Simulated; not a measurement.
# BaSnF6 (R-3): Zr_Sn, q = +1

Aim: the structure, spin and electronic states of Zr_Sn in BaSnF6 (R-3) with charge +1. The model is a cell of 64 host atoms with 1 Sn taken out and 1 Zr put in.

Calculated with an electronic-structure code; plane-wave PAW DFT, PBEsol; relaxation and single points of a defect supercell at fixed charge in a uniform background.

**1. Set-up**

The cell holds 64 atoms: 8 Ba, 7 Sn, 48 F and 1 Zr. Its edges and angles: a = 9.874 Å, b = 9.874 Å, c = 9.874 Å, α = 97.5°, β = 97.5°, γ = 97.5°. It derives from BaSnF6 (space group R-3). Nearest the centre at fractional (0.750, 0.750, 0.750): Zr58 at 0.00 Å, F60 at 1.98 Å, F63 at 1.98 Å, F62 at 1.98 Å, F64 at 1.98 Å, F61 at 1.98 Å, F59 at 1.98 Å, F43 at 3.65 Å. The cell carries charge +1.

The host's dielectric constants go in as inputs: (2.44, 2.44, 2.55) for the electrons alone, (10.54, 10.54, 10.08) with the ions, computed on the host (DFPT, PBEsol).

The cell's shortest repeat is 9.9 Å.

The run is spin-polarised, with the moment locked to 1 μB.

**2. Relaxation, PBEsol**

Each atom starts 0.05 Å or so off its site in a random direction: a symmetric start keeps its symmetry, and would miss off-centre moves and Jahn–Teller distortions. Forces are taken at the zone centre alone. The cell holds 1 electron fewer than the neutral one, with a uniform background that keeps it neutral on the whole. The electron count is odd, so at least one spin is unpaired; this run locks the moment at 1 μB.

Contents of qp1_M1.relax/input.yaml:

```yaml
crystal:
  lattice:
    - [7.42103056, 4.28453396, 4.90544126]
    - [-7.42103056, 4.28453396, 4.90544126]
    - [0.0, -8.56906802, 4.90544117]
  atoms:
    - { symbol: Ba, position: [0.0, 0.0, 0.0] }
    - { symbol: Sn, position: [0.25, 0.25, 0.25] }
    - { symbol: F, position: [0.12931009, 0.08510927, 0.28427489] }
    - { symbol: F, position: [0.28427489, 0.12931009, 0.08510927] }
    - { symbol: F, position: [0.41489073, 0.21572511, 0.37068991] }
    - { symbol: F, position: [0.21572511, 0.37068991, 0.41489073] }
    - { symbol: F, position: [0.37068991, 0.41489073, 0.21572511] }
    - { symbol: F, position: [0.08510927, 0.28427489, 0.12931009] }
    - { symbol: Ba, position: [0.0, 0.0, 0.5] }
    - { symbol: Sn, position: [0.25, 0.25, 0.75] }
    - { symbol: F, position: [0.12931009, 0.08510927, 0.78427489] }
    - { symbol: F, position: [0.28427489, 0.12931009, 0.58510927] }
    - { symbol: F, position: [0.41489073, 0.21572511, 0.87068991] }
    - { symbol: F, position: [0.21572511, 0.37068991, 0.91489073] }
    - { symbol: F, position: [0.37068991, 0.41489073, 0.71572511] }
    - { symbol: F, position: [0.08510927, 0.28427489, 0.62931009] }
    - { symbol: Ba, position: [0.0, 0.5, 0.0] }
    - { symbol: Sn, position: [0.25, 0.75, 0.25] }
    - { symbol: F, position: [0.12931009, 0.58510927, 0.28427489] }
    - { symbol: F, position: [0.28427489, 0.62931009, 0.08510927] }
    - { symbol: F, position: [0.41489073, 0.71572511, 0.37068991] }
    - { symbol: F, position: [0.21572511, 0.87068991, 0.41489073] }
    - { symbol: F, position: [0.37068991, 0.91489073, 0.21572511] }
    - { symbol: F, position: [0.08510927, 0.78427489, 0.12931009] }
    - { symbol: Ba, position: [0.0, 0.5, 0.5] }
    - { symbol: Sn, position: [0.25, 0.75, 0.75] }
    - { symbol: F, position: [0.12931009, 0.58510927, 0.78427489] }
    - { symbol: F, position: [0.28427489, 0.62931009, 0.58510927] }
    - { symbol: F, position: [0.41489073, 0.71572511, 0.87068991] }
    - { symbol: F, position: [0.21572511, 0.87068991, 0.91489073] }
    - { symbol: F, position: [0.37068991, 0.91489073, 0.71572511] }
    - { symbol: F, position: [0.08510927, 0.78427489, 0.62931009] }
    - { symbol: Ba, position: [0.5, 0.0, 0.0] }
    - { symbol: Sn, position: [0.75, 0.25, 0.25] }
    - { symbol: F, position: [0.62931009, 0.08510927, 0.28427489] }
    - { symbol: F, position: [0.78427489, 0.12931009, 0.08510927] }
    - { symbol: F, position: [0.91489073, 0.21572511, 0.37068991] }
    - { symbol: F, position: [0.71572511, 0.37068991, 0.41489073] }
    - { symbol: F, position: [0.87068991, 0.41489073, 0.21572511] }
    - { symbol: F, position: [0.58510927, 0.28427489, 0.12931009] }
    - { symbol: Ba, position: [0.5, 0.0, 0.5] }
    - { symbol: Sn, position: [0.75, 0.25, 0.75] }
    - { symbol: F, position: [0.62931009, 0.08510927, 0.78427489] }
    - { symbol: F, position: [0.78427489, 0.12931009, 0.58510927] }
    - { symbol: F, position: [0.91489073, 0.21572511, 0.87068991] }
    - { symbol: F, position: [0.71572511, 0.37068991, 0.91489073] }
    - { symbol: F, position: [0.87068991, 0.41489073, 0.71572511] }
    - { symbol: F, position: [0.58510927, 0.28427489, 0.62931009] }
    - { symbol: Ba, position: [0.5, 0.5, 0.0] }
    - { symbol: Sn, position: [0.75, 0.75, 0.25] }
    - { symbol: F, position: [0.62931009, 0.58510927, 0.28427489] }
    - { symbol: F, position: [0.78427489, 0.62931009, 0.08510927] }
    - { symbol: F, position: [0.91489073, 0.71572511, 0.37068991] }
    - { symbol: F, position: [0.71572511, 0.87068991, 0.41489073] }
    - { symbol: F, position: [0.87068991, 0.91489073, 0.21572511] }
    - { symbol: F, position: [0.58510927, 0.78427489, 0.12931009] }
    - { symbol: Ba, position: [0.5, 0.5, 0.5] }
    - { symbol: Zr, position: [0.75, 0.75, 0.75] }
    - { symbol: F, position: [0.62931009, 0.58510927, 0.78427489] }
    - { symbol: F, position: [0.78427489, 0.62931009, 0.58510927] }
    - { symbol: F, position: [0.91489073, 0.71572511, 0.87068991] }
    - { symbol: F, position: [0.71572511, 0.87068991, 0.91489073] }
    - { symbol: F, position: [0.87068991, 0.91489073, 0.71572511] }
    - { symbol: F, position: [0.58510927, 0.78427489, 0.62931009] }
  host:
    repeats: [2, 2, 2]
    atoms:
      - { symbol: Ba, position: [0.0, 0.0, 0.0] }
      - { symbol: Sn, position: [0.5, 0.5, 0.5] }
      # ... 6 more atoms of the perfect host
total_charge: 1
basis:
  ecutwfc: 420
  xc_grid: 2
hamiltonian:
  xc: pbesol
kpoints:
  mp_grid: { grid: [1, 1, 1] }
magnetization:
  spin_polarized: true
  initial_magnetization: 1
  spin_locking: { lock_magnetization: hard }
scf:
  occupations: { method: fixed }
  max_iter: 60
output:
  forces: true
  charged_corrections:
    epsilon: [2.44, 2.44, 2.55]
    static_epsilon: [10.54, 10.54, 10.08]
    defect_position: [0.75, 0.75, 0.75]
relax:
  f_tol: 0.02
  max_steps: 80
  random_displacement: { amplitude: 0.05, seed: 7527 }
checkpoint:
  write: "../qp1_M1.relax.run"
  compress: false
  write_wavefunctions: true
  write_every: 100000
```

Run with:

```sh
$ dft run input.yaml --threads 4 --pin off --max-ram 6594MiB --backend cpu --events-out ev --progress --plain --runs-dir out
```

Numbers of over 12 decimals in the logs are rounded to 6 here.

The program printed:

```text
[... repeated set-up lines and file paths are left out, and long positions are rounded to six places ...]
Engine: dft, x86_64-unknown-linux-gnu
Pseudopotentials: kind: paw
Pseudopotential: Ba, paw, valence charge 10, recommended cutoff 420 eV (normal), Ba.paw
Pseudopotential: Sn, paw, valence charge 14, recommended cutoff 420 eV (normal), Sn.paw
Pseudopotential: F, paw, valence charge 7, recommended cutoff 420 eV (normal), F.paw
Pseudopotential: Zr, paw, valence charge 12, recommended cutoff 420 eV (normal), Zr.paw
Functional definition: PBEsol
  exchange = pbesol_x
  correlation = pbesol_c
Crystal: 64 atoms, lattice volume = 935.830 Å³
Basis set: ecut = 420 eV, 18341 PW (Γ), exchange–correlation on 144×144×144 points (8 copies of the dense FFT grid, shifted against one another)
Bands: 327, of which v1, the nominal top of the filled ones, is band 263 counted from 1 (262 counted from 0)
Symmetry: 1 space group operations
k-points: 1
Non-local potential: Ba, projectors of the file, l = 0: 3, l = 1: 2, l = 2: 2, l = 3: 2
Non-local potential: Sn, projectors of the file, l = 0: 2, l = 1: 2, l = 2: 2, l = 3: 2
Non-local potential: F, projectors of the file, l = 0: 2, l = 1: 2, l = 2: 1
Non-local potential: Zr, projectors of the file, l = 0: 3, l = 1: 2, l = 2: 2, l = 3: 2
PAW form: soft (Blöchl's): semilocal exchange-correlation on the pseudo side does not see the compensation charge
PAW frozen core: Ba, regenerated for the run's functional, and the local potential with it (the file was generated under x = pbe(κ = 0.804, μ = 0.219515), c = pbe(β = 0.066725))
PAW frozen core: Sn, regenerated for the run's functional, and the local potential with it (the file was generated under x = pbe(κ = 0.804, μ = 0.219515), c = pbe(β = 0.066725))
PAW frozen core: F, regenerated for the run's functional, and the local potential with it (the file was generated under x = pbe(κ = 0.804, μ = 0.219515), c = pbe(β = 0.066725))
PAW frozen core: Zr, regenerated for the run's functional, and the local potential with it (the file was generated under x = pbe(κ = 0.804, μ = 0.219515), c = pbe(β = 0.066725))
PAW one-centre angular grid: Ba, 194 points (default); XC on 64 Gauss nodes
PAW one-centre angular grid: Sn, 590 points (default); XC on 64 Gauss nodes
PAW one-centre angular grid: F, 110 points (default); XC on 64 Gauss nodes
PAW one-centre angular grid: Zr, 590 points (default); XC on 64 Gauss nodes
Initial density: superposition of atomic densities (chi_scale 0.1, normalization cell, long waves kept (reshape's long-wave potential 0.14 eV rms))
Starting moments: Σ|m| = 1 μB on 64 of 64 sites
Initial wavefunctions: pseudopotential atomic-orbital guess
Functional: x = pbesol(κ = 0.804, μ = 0.123457), c = pbesol(β = 0.046)
SCF iter   1: F=—  HF=-131206.825655 eV  |F-HF|=—  |Δ(HF+E_count)|=         —  Δρ=5.62e-2 (↑5.27e-2 ↓5.62e-2)  dr2=1.02e2  dr2_m=6.26e-1  M=1.000 μB ∫|m|=1.091 μB  β_m=0.30  ethr=3.10e-3  ⟨swp⟩=4.0  Hψ=2284  notcnv=0  defer=122
preconditioner: auto → Resta (q_TF=auto, 2.478 Å⁻¹)  ε∞=3.8  [insulator: Δε(μ)=0.207 eV  Ē_g=16.355 eV  n_scr=224 (ndim 8)  ℏωp=27.2 eV  f_vac=0.000  ε∞_Penn≈3.8]
spin=Collinear: Resta preconditioning applied to the charge; magnetization (m = ρ↑ − ρ↓) channel mixes plain (no charge-response kernel on spin).
SCF iter   2: F=—  HF=-131184.311328 eV  |F-HF|=—  |Δ(HF+E_count)|=    2.25e1  Δρ=2.87e-2 (↑2.48e-2 ↓2.87e-2)  dr2=3.19e1  dr2_m=3.51e-1  M=1.000 μB ∫|m|=1.108 μB  β_m=0.41  ethr=3.10e-3  ⟨swp⟩=3.0  Hψ=1415  notcnv=0  defer=123
SCF iter   3: F=—  HF=-131176.059512 eV  |F-HF|=—  |Δ(HF+E_count)|=    8.25e0  Δρ=3.06e-2 (↑1.33e-2 ↓3.06e-2)  dr2=1.83e1  dr2_m=1.18e0  M=1.000 μB ∫|m|=1.147 μB  β_m=0.41  ethr=3.10e-3  ⟨swp⟩=3.5  Hψ=1229  notcnv=0  defer=120
SCF iter   4: F=—  HF=-131172.709891 eV  |F-HF|=—  |Δ(HF+E_count)|=    3.35e0  Δρ=1.52e-2 (↑6.94e-3 ↓1.52e-2)  dr2=5.58e0  dr2_m=3.19e-1  M=1.000 μB ∫|m|=1.135 μB  β_m=0.46  ethr=3.10e-3  ⟨swp⟩=2.5  Hψ=1129  notcnv=0  defer=124
SCF iter   5: F=—  HF=-131171.680129 eV  |F-HF|=—  |Δ(HF+E_count)|=    1.03e0  Δρ=2.07e-2 (↑5.83e-3 ↓2.07e-2)  dr2=6.04e0  dr2_m=6.59e-1  M=1.000 μB ∫|m|=1.155 μB  β_m=0.38  ethr=1.06e-3  ⟨swp⟩=3.0  Hψ=1148  notcnv=0  defer=125
SCF iter   6: F=—  HF=-131171.193021 eV  |F-HF|=—  |Δ(HF+E_count)|=   4.87e-1  Δρ=1.90e-2 (↑2.91e-3 ↓1.90e-2)  dr2=4.00e0  dr2_m=7.12e-1  M=1.000 μB ∫|m|=1.159 μB  β_m=0.32  ethr=1.06e-3  ⟨swp⟩=3.0  Hψ=818  notcnv=0  defer=124
SCF iter   7: F=—  HF=-131171.120555 eV  |F-HF|=—  |Δ(HF+E_count)|=   7.25e-2  Δρ=1.17e-2 (↑2.73e-3 ↓1.17e-2)  dr2=1.57e0  dr2_m=2.81e-1  M=1.000 μB ∫|m|=1.151 μB  β_m=0.42  ethr=7.62e-4  ⟨swp⟩=2.0  Hψ=705  notcnv=0  defer=125
SCF iter   8: F=—  HF=-131171.066397 eV  |F-HF|=—  |Δ(HF+E_count)|=   5.42e-2  Δρ=8.47e-3 (↑2.36e-3 ↓8.47e-3)  dr2=8.84e-1  dr2_m=1.43e-1  M=1.000 μB ∫|m|=1.125 μB  β_m=0.47  ethr=2.99e-4  ⟨swp⟩=2.5  Hψ=545  notcnv=0  defer=125
SCF iter   9: F=—  HF=-131171.099698 eV  |F-HF|=—  |Δ(HF+E_count)|=   3.33e-2  Δρ=1.24e-2 (↑2.29e-3 ↓1.24e-2)  dr2=2.00e0  dr2_m=2.93e-1  M=1.000 μB ∫|m|=1.148 μB  β_m=0.38  ethr=1.68e-4  ⟨swp⟩=3.0  Hψ=727  notcnv=0  defer=125
SCF iter  10: F=—  HF=-131171.034133 eV  |F-HF|=—  |Δ(HF+E_count)|=   6.56e-2  Δρ=6.44e-3 (↑1.49e-3 ↓6.44e-3)  dr2=5.02e-1  dr2_m=8.31e-2  M=1.000 μB ∫|m|=1.109 μB  β_m=0.34  ethr=1.68e-4  ⟨swp⟩=2.5  Hψ=937  notcnv=0  defer=125
SCF iter  11: F=—  HF=-131171.048756 eV  |F-HF|=—  |Δ(HF+E_count)|=   1.46e-2  Δρ=1.10e-2 (↑1.01e-3 ↓1.10e-2)  dr2=1.42e0  dr2_m=2.51e-1  M=1.000 μB ∫|m|=1.133 μB  β_m=0.24  ethr=9.56e-5  ⟨swp⟩=2.0  Hψ=544  notcnv=0  defer=125  recentre
SCF iter  12: F=—  HF=-131171.027500 eV  |F-HF|=—  |Δ(HF+E_count)|=   2.13e-2  Δρ=5.64e-3 (↑8.49e-4 ↓5.64e-3)  dr2=3.73e-1  dr2_m=6.42e-2  M=1.000 μB ∫|m|=1.111 μB  β_m=0.50  ethr=9.56e-5  ⟨swp⟩=2.5  Hψ=545  notcnv=0  defer=125
SCF iter  13: F=—  HF=-131171.044098 eV  |F-HF|=—  |Δ(HF+E_count)|=   1.66e-2  Δρ=6.45e-3 (↑8.80e-4 ↓6.45e-3)  dr2=4.81e-1  dr2_m=7.96e-2  M=1.000 μB ∫|m|=1.114 μB  β_m=0.36  ethr=7.11e-5  ⟨swp⟩=3.0  Hψ=582  notcnv=0  defer=125
SCF iter  14: F=—  HF=-131171.026853 eV  |F-HF|=—  |Δ(HF+E_count)|=   1.72e-2  Δρ=3.50e-3 (↑5.64e-4 ↓3.50e-3)  dr2=1.36e-1  dr2_m=2.37e-2  M=1.000 μB ∫|m|=1.102 μB  β_m=0.37  ethr=7.11e-5  ⟨swp⟩=1.5  Hψ=541  notcnv=0  defer=125
SCF iter  15: F=—  HF=-131171.021119 eV  |F-HF|=—  |Δ(HF+E_count)|=   5.73e-3  Δρ=2.97e-3 (↑3.89e-4 ↓2.97e-3)  dr2=1.05e-1  dr2_m=1.76e-2  M=1.000 μB ∫|m|=1.101 μB  β_m=0.29  ethr=2.59e-5  ⟨swp⟩=2.0  Hψ=545  notcnv=0  defer=125
[...]
SCF iter  23: F=—  HF=-131171.019407 eV  |F-HF|=—  |Δ(HF+E_count)|=   1.68e-6  Δρ=2.48e-5 (↑9.42e-6 ↓2.48e-5)  dr2=7.39e-6  dr2_m=1.16e-6  M=1.000 μB ∫|m|=1.098 μB  β_m=0.30  ethr=1.90e-9  ⟨swp⟩=2.0  Hψ=1728  notcnv=0
SCF iter  24: F=—  HF=-131171.019408 eV  |F-HF|=—  |Δ(HF+E_count)|=   1.14e-6  Δρ=1.18e-5 (↑4.32e-6 ↓1.18e-5)  dr2=1.92e-6  dr2_m=2.86e-7  M=1.000 μB ∫|m|=1.098 μB  β_m=0.30  ethr=1.41e-9  ⟨swp⟩=2.5  Hψ=1188  notcnv=0
SCF iter  25: F=—  HF=-131171.019408 eV  |F-HF|=—  |Δ(HF+E_count)|=   3.22e-7  Δρ=7.81e-6 (↑3.37e-6 ↓7.81e-6)  dr2=8.72e-7  dr2_m=1.22e-7  M=1.000 μB ∫|m|=1.098 μB  β_m=0.32  ethr=3.65e-10  ⟨swp⟩=2.0  Hψ=1154  notcnv=0
SCF iter  26: F=—  HF=-131171.019408 eV  |F-HF|=—  |Δ(HF+E_count)|=   1.46e-7  Δρ=5.27e-6 (↑2.23e-6 ↓5.27e-6)  dr2=4.05e-7  dr2_m=5.80e-8  M=1.000 μB ∫|m|=1.098 μB  β_m=0.36  ethr=1.66e-10  ⟨swp⟩=2.0  Hψ=1171  notcnv=0
SCF iter  27: F=—  HF=-131171.019408 eV  |F-HF|=—  |Δ(HF+E_count)|=   9.11e-8  Δρ=9.90e-6 (↑1.47e-6 ↓9.90e-6)  dr2=1.16e-6  dr2_m=1.98e-7  M=1.000 μB ∫|m|=1.098 μB  β_m=0.30  ethr=7.72e-11  ⟨swp⟩=2.0  Hψ=1182  notcnv=0  recentre
SCF iter  28: F=-131171.019408 eV  HF=-131171.019408 eV  |F-HF|=2.21e-7  |Δ(HF+E_count)|=   1.80e-8  Δρ=4.85e-6 (↑8.51e-7 ↓4.85e-6)  dr2=3.05e-7  dr2_m=4.77e-8  M=1.000 μB ∫|m|=1.098 μB  ethr=7.72e-11  ⟨swp⟩=2.0  Hψ=1186  notcnv=0
SCF 1 converged in 28 iterations: F = -131171.019408 eV  dr2 = 3.05e-7
  greatest PAW one-centre occupation: 0.998 electrons in one spin orbital (limit 2), on the Sn atom at site 25 (counted from 0), in its partial waves of l = 2
relax step   1: F+E_penalty+E_count = -131171.01940805 eV  Δ(F+E_penalty+E_count) = +0.000e0 eV  max|allowed force component| = 2.037e0 eV/Å  Δτ_max = 0.0000 Å  (28 SCF iters, dr2 threshold 1.00e-5 eV, accepted)
[... the SCF cycles and remarks between the steps are left out from here to the last step ...]
relax step   2: F+E_penalty+E_count = -131171.62408181 eV  Δ(F+E_penalty+E_count) = -6.047e-1 eV  max|allowed force component| = 6.080e-1 eV/Å  Δτ_max = 0.1946 Å  (14 SCF iters, dr2 threshold 1.00e-4 eV, accepted)
relax step   3: F+E_penalty+E_count = -131171.92487035 eV  Δ(F+E_penalty+E_count) = -3.008e-1 eV  max|allowed force component| = 1.138e-1 eV/Å  Δτ_max = 0.1290 Å  (12 SCF iters, dr2 threshold 2.31e-5 eV, accepted)
relax step   4: F+E_penalty+E_count = -131171.93111901 eV  Δ(F+E_penalty+E_count) = -6.249e-3 eV  max|allowed force component| = 1.468e-2 eV/Å  Δτ_max = 0.0234 Å  (11 SCF iters, dr2 threshold 8.09e-7 eV, accepted)
iter 1 solved again at ethr=5.07e-12 eV; its pass at ethr=3.10e-3 eV (dr2=2.66e-8 eV) is discarded
SCF iter   1: F=—  HF=-131171.931119 eV  |F-HF|=—  |Δ(HF+E_count)|=         —  Δρ=1.06e-6 (↑9.17e-7 ↓1.06e-6)  dr2=2.67e-8  dr2_m=6.93e-10  M=1.000 μB ∫|m|=1.108 μB  β_m=0.30  ethr=5.07e-12  ⟨swp⟩=1.0  Hψ=1634  notcnv=0  defer=114
SCF iter   2: F=-131171.931119 eV  HF=-131171.931119 eV  |F-HF|=1.43e-8  |Δ(HF+E_count)|=   7.28e-9  Δρ=6.07e-7 (↑5.89e-7 ↓6.07e-7)  dr2=1.08e-8  dr2_m=2.80e-10  M=1.000 μB ∫|m|=1.108 μB  ethr=5.07e-12  ⟨swp⟩=2.0  Hψ=1187  notcnv=0
SCF 5 converged in 2 iterations: F = -131171.931119 eV  dr2 = 1.08e-8
relax step   5: F+E_penalty+E_count = -131171.93111902 eV  Δ(F+E_penalty+E_count) = -9.284e-9 eV  max|allowed force component| = 1.465e-2 eV/Å  Δτ_max = 0.0000 Å  (2 SCF iters, accepted)
NSCF: frozen V_eff on 1 k-points
the search or the solves at the SCF's close seem to have found levels that the self-consistency loop had missed (the run counts 2). By its estimate they hold under 1e-12 electrons; where the run keeps them, the occupations were computed again with them
SCF converged after 2 iterations
Magnetization: 1.0000 μB (263.0000 up, 262.0000 down)
Absolute magnetization: 1.1091 μB (∫|ρ↑−ρ↓|, with the PAW one-centre terms)
Spin contamination: 0.0002 ħ² per cell (⟨S²⟩ above its minimum at these occupations)
Per-site moments (μB) at R_I (Å): [(-0.000311542, 1.138949), (-0.000406462, 0.816630), (0.017352, 0.816630), [... 61 left out ...]
Free energy (F): -131171.931119 eV
Harris-Foulkes:  -131171.931119 eV  (|F-HF|=1.43e-8)
Internal energy: -131171.931119 eV  (E = F + TS)
E sigma→0 (E₀):  -131171.931119 eV
Fermi energy:    3.296253 (↑ 3.296253, ↓ 3.203349) eV
--- Per-component energies (eV) ---
  E_band       = -2866.159710
  E_kinetic    = 12886.123113
  E_local      = -39860.568432  (includes V_loc(G=0)·N_el)
  E_nonlocal   = 3891.384880
  E_hartree    = 16577.423189
  E_xc         = -7889.775716
  E_vxc        = -6782.617430  (∫ρ·V_xc dr)
  E_paw        = -81861.504975  (= ΣΔE_a)
  E_vpaw       = -6155.425596  (= ΣTr[D̂ρ^β])
  E_aug_tail   = 0.097121  (compensation charges beyond the density's cutoff)
  E_ewald      = -34920.518609
  E_core_change = 5.408310  (= ΣΔE_core)
  E_smearing   = -0.000000  (= −TS)
  E_closure    = 0.000000  (closes the sum)
  E_deformation_potential = 14.474799  (in the stress; not in F)
  Σ components = -131171.931119   (vs F -131171.931119, Δ=0.00e0)
--- Forces (eV/Å), atoms counted from 1 ---
  atom   1  Ba     0.00007897    -0.00240464    -0.00306407
  atom   2  Sn     0.00244899     0.00531311     0.00051739
  [... 29 atoms left out ...]
  atom  32  F      0.00053265     0.00081478    -0.00284422
  [... 10 atoms left out ...]
  atom  43  F     -0.00056199     0.00025950    -0.00122928
  [... 10 atoms left out ...]
  atom  54  F     -0.00022692     0.00293832    -0.00195072
  [... 3 atoms left out ...]
  atom  58  Zr     0.00075020    -0.00157112     0.00320991
  atom  59  F     -0.00030168     0.00211252     0.00234486
  atom  60  F      0.00494562     0.00856683    -0.00078234
  atom  61  F      0.00116420     0.00526204     0.00283126
  atom  62  F      0.00032827    -0.00005913     0.00155082
  atom  63  F     -0.00108590     0.00077439     0.00048536
  atom  64  F     -0.00243707     0.00077651     0.00185198
  max |Σ_I F_I| component: 5.97e-5 eV/Å
--- Charged-cell corrections in eV (Makov–Payne, q = +1.000 e, ε = [10.540, 10.540, 10.080]) ---
  F (periodic)     = -131171.931119  (uncorrected; the corrections below are reported, never added to it)
  E_corr1          = +0.201651  (monopole, q²α_M/2ε̄L, of the cell on which ε is isotropic)
  F Makov-Payne    = -131171.729468  (F + E_corr1; no measured alignment; for a localised charge, not one spread in a band: unchecked)
  no potential alignment in this run, which stands beside a crystal: run the host's input off dft write-host-input, and read the two finished runs by dft place-levels (neither reads a slab, a wire or a sheet, whose cell leaves a vacuum)
--- Band table (eV) ---
  k-point 0 ↑: bands = ["-42.5650", "-21.4091", "-21.2212", "-21.2207", [... 319 left out ...] "14.6861", "14.6867", "14.6968", "14.6975"]
  k-point 0 ↓: bands = ["-42.5674", "-21.4065", "-21.2199", "-21.2194", [... 319 left out ...] "14.6898", "14.6904", "14.7014", "14.7020"]
--- Relaxed structure (5 steps of the walk, 5 accepted, 0 SCFs on fresh bases) ---
  F+E_penalty+E_count = -131171.93111902 eV   max|allowed force component| = 1.465e-2 eV/Å
  atoms:
    - { symbol: Ba, position: [0.001546, 0.001274, 0.000808] }
    - { symbol: Sn, position: [0.250194, 0.249972, 0.249942] }
    [... 29 atoms left out ...]
    - { symbol: F, position: [0.089495, 0.785541, 0.624770] }
    [... 10 atoms left out ...]
    - { symbol: F, position: [0.625329, 0.089123, 0.785105] }
    [... 10 atoms left out ...]
    - { symbol: F, position: [0.715173, 0.875265, 0.410873] }
    [... 3 atoms left out ...]
    - { symbol: Zr, position: [0.750026, 0.749907, 0.750002] }
    - { symbol: F, position: [0.622174, 0.587277, 0.785597] }
    - { symbol: F, position: [0.785789, 0.622025, 0.587496] }
    - { symbol: F, position: [0.912630, 0.714011, 0.877657] }
    - { symbol: F, position: [0.714391, 0.877756, 0.912543] }
    - { symbol: F, position: [0.877878, 0.912415, 0.714156] }
    - { symbol: F, position: [0.587634, 0.785542, 0.621892] }
```

The job ended after 38 s (4 threads of AMD EPYC 9R45, shared host; peak memory 2.2 GiB).

(Part 1 of 3 ends here.)

[Logs are printed without paths, hosts, clocks, repeated set-up lines and the standing remarks that a program may print on its own settings, such as how far it seeks lower states.]

[Hosts, paths, dates, database ids (printed as entryN), source tags and the programs' standing remarks are cut or masked in the printed files.]

[A defect's name tells the site on which it was built; relaxed atoms can leave that site.]

[For some hosts the program warned that the k-mesh of the response run may be too coarse for force constants and the static dielectric constant; such warnings are not shown here.]
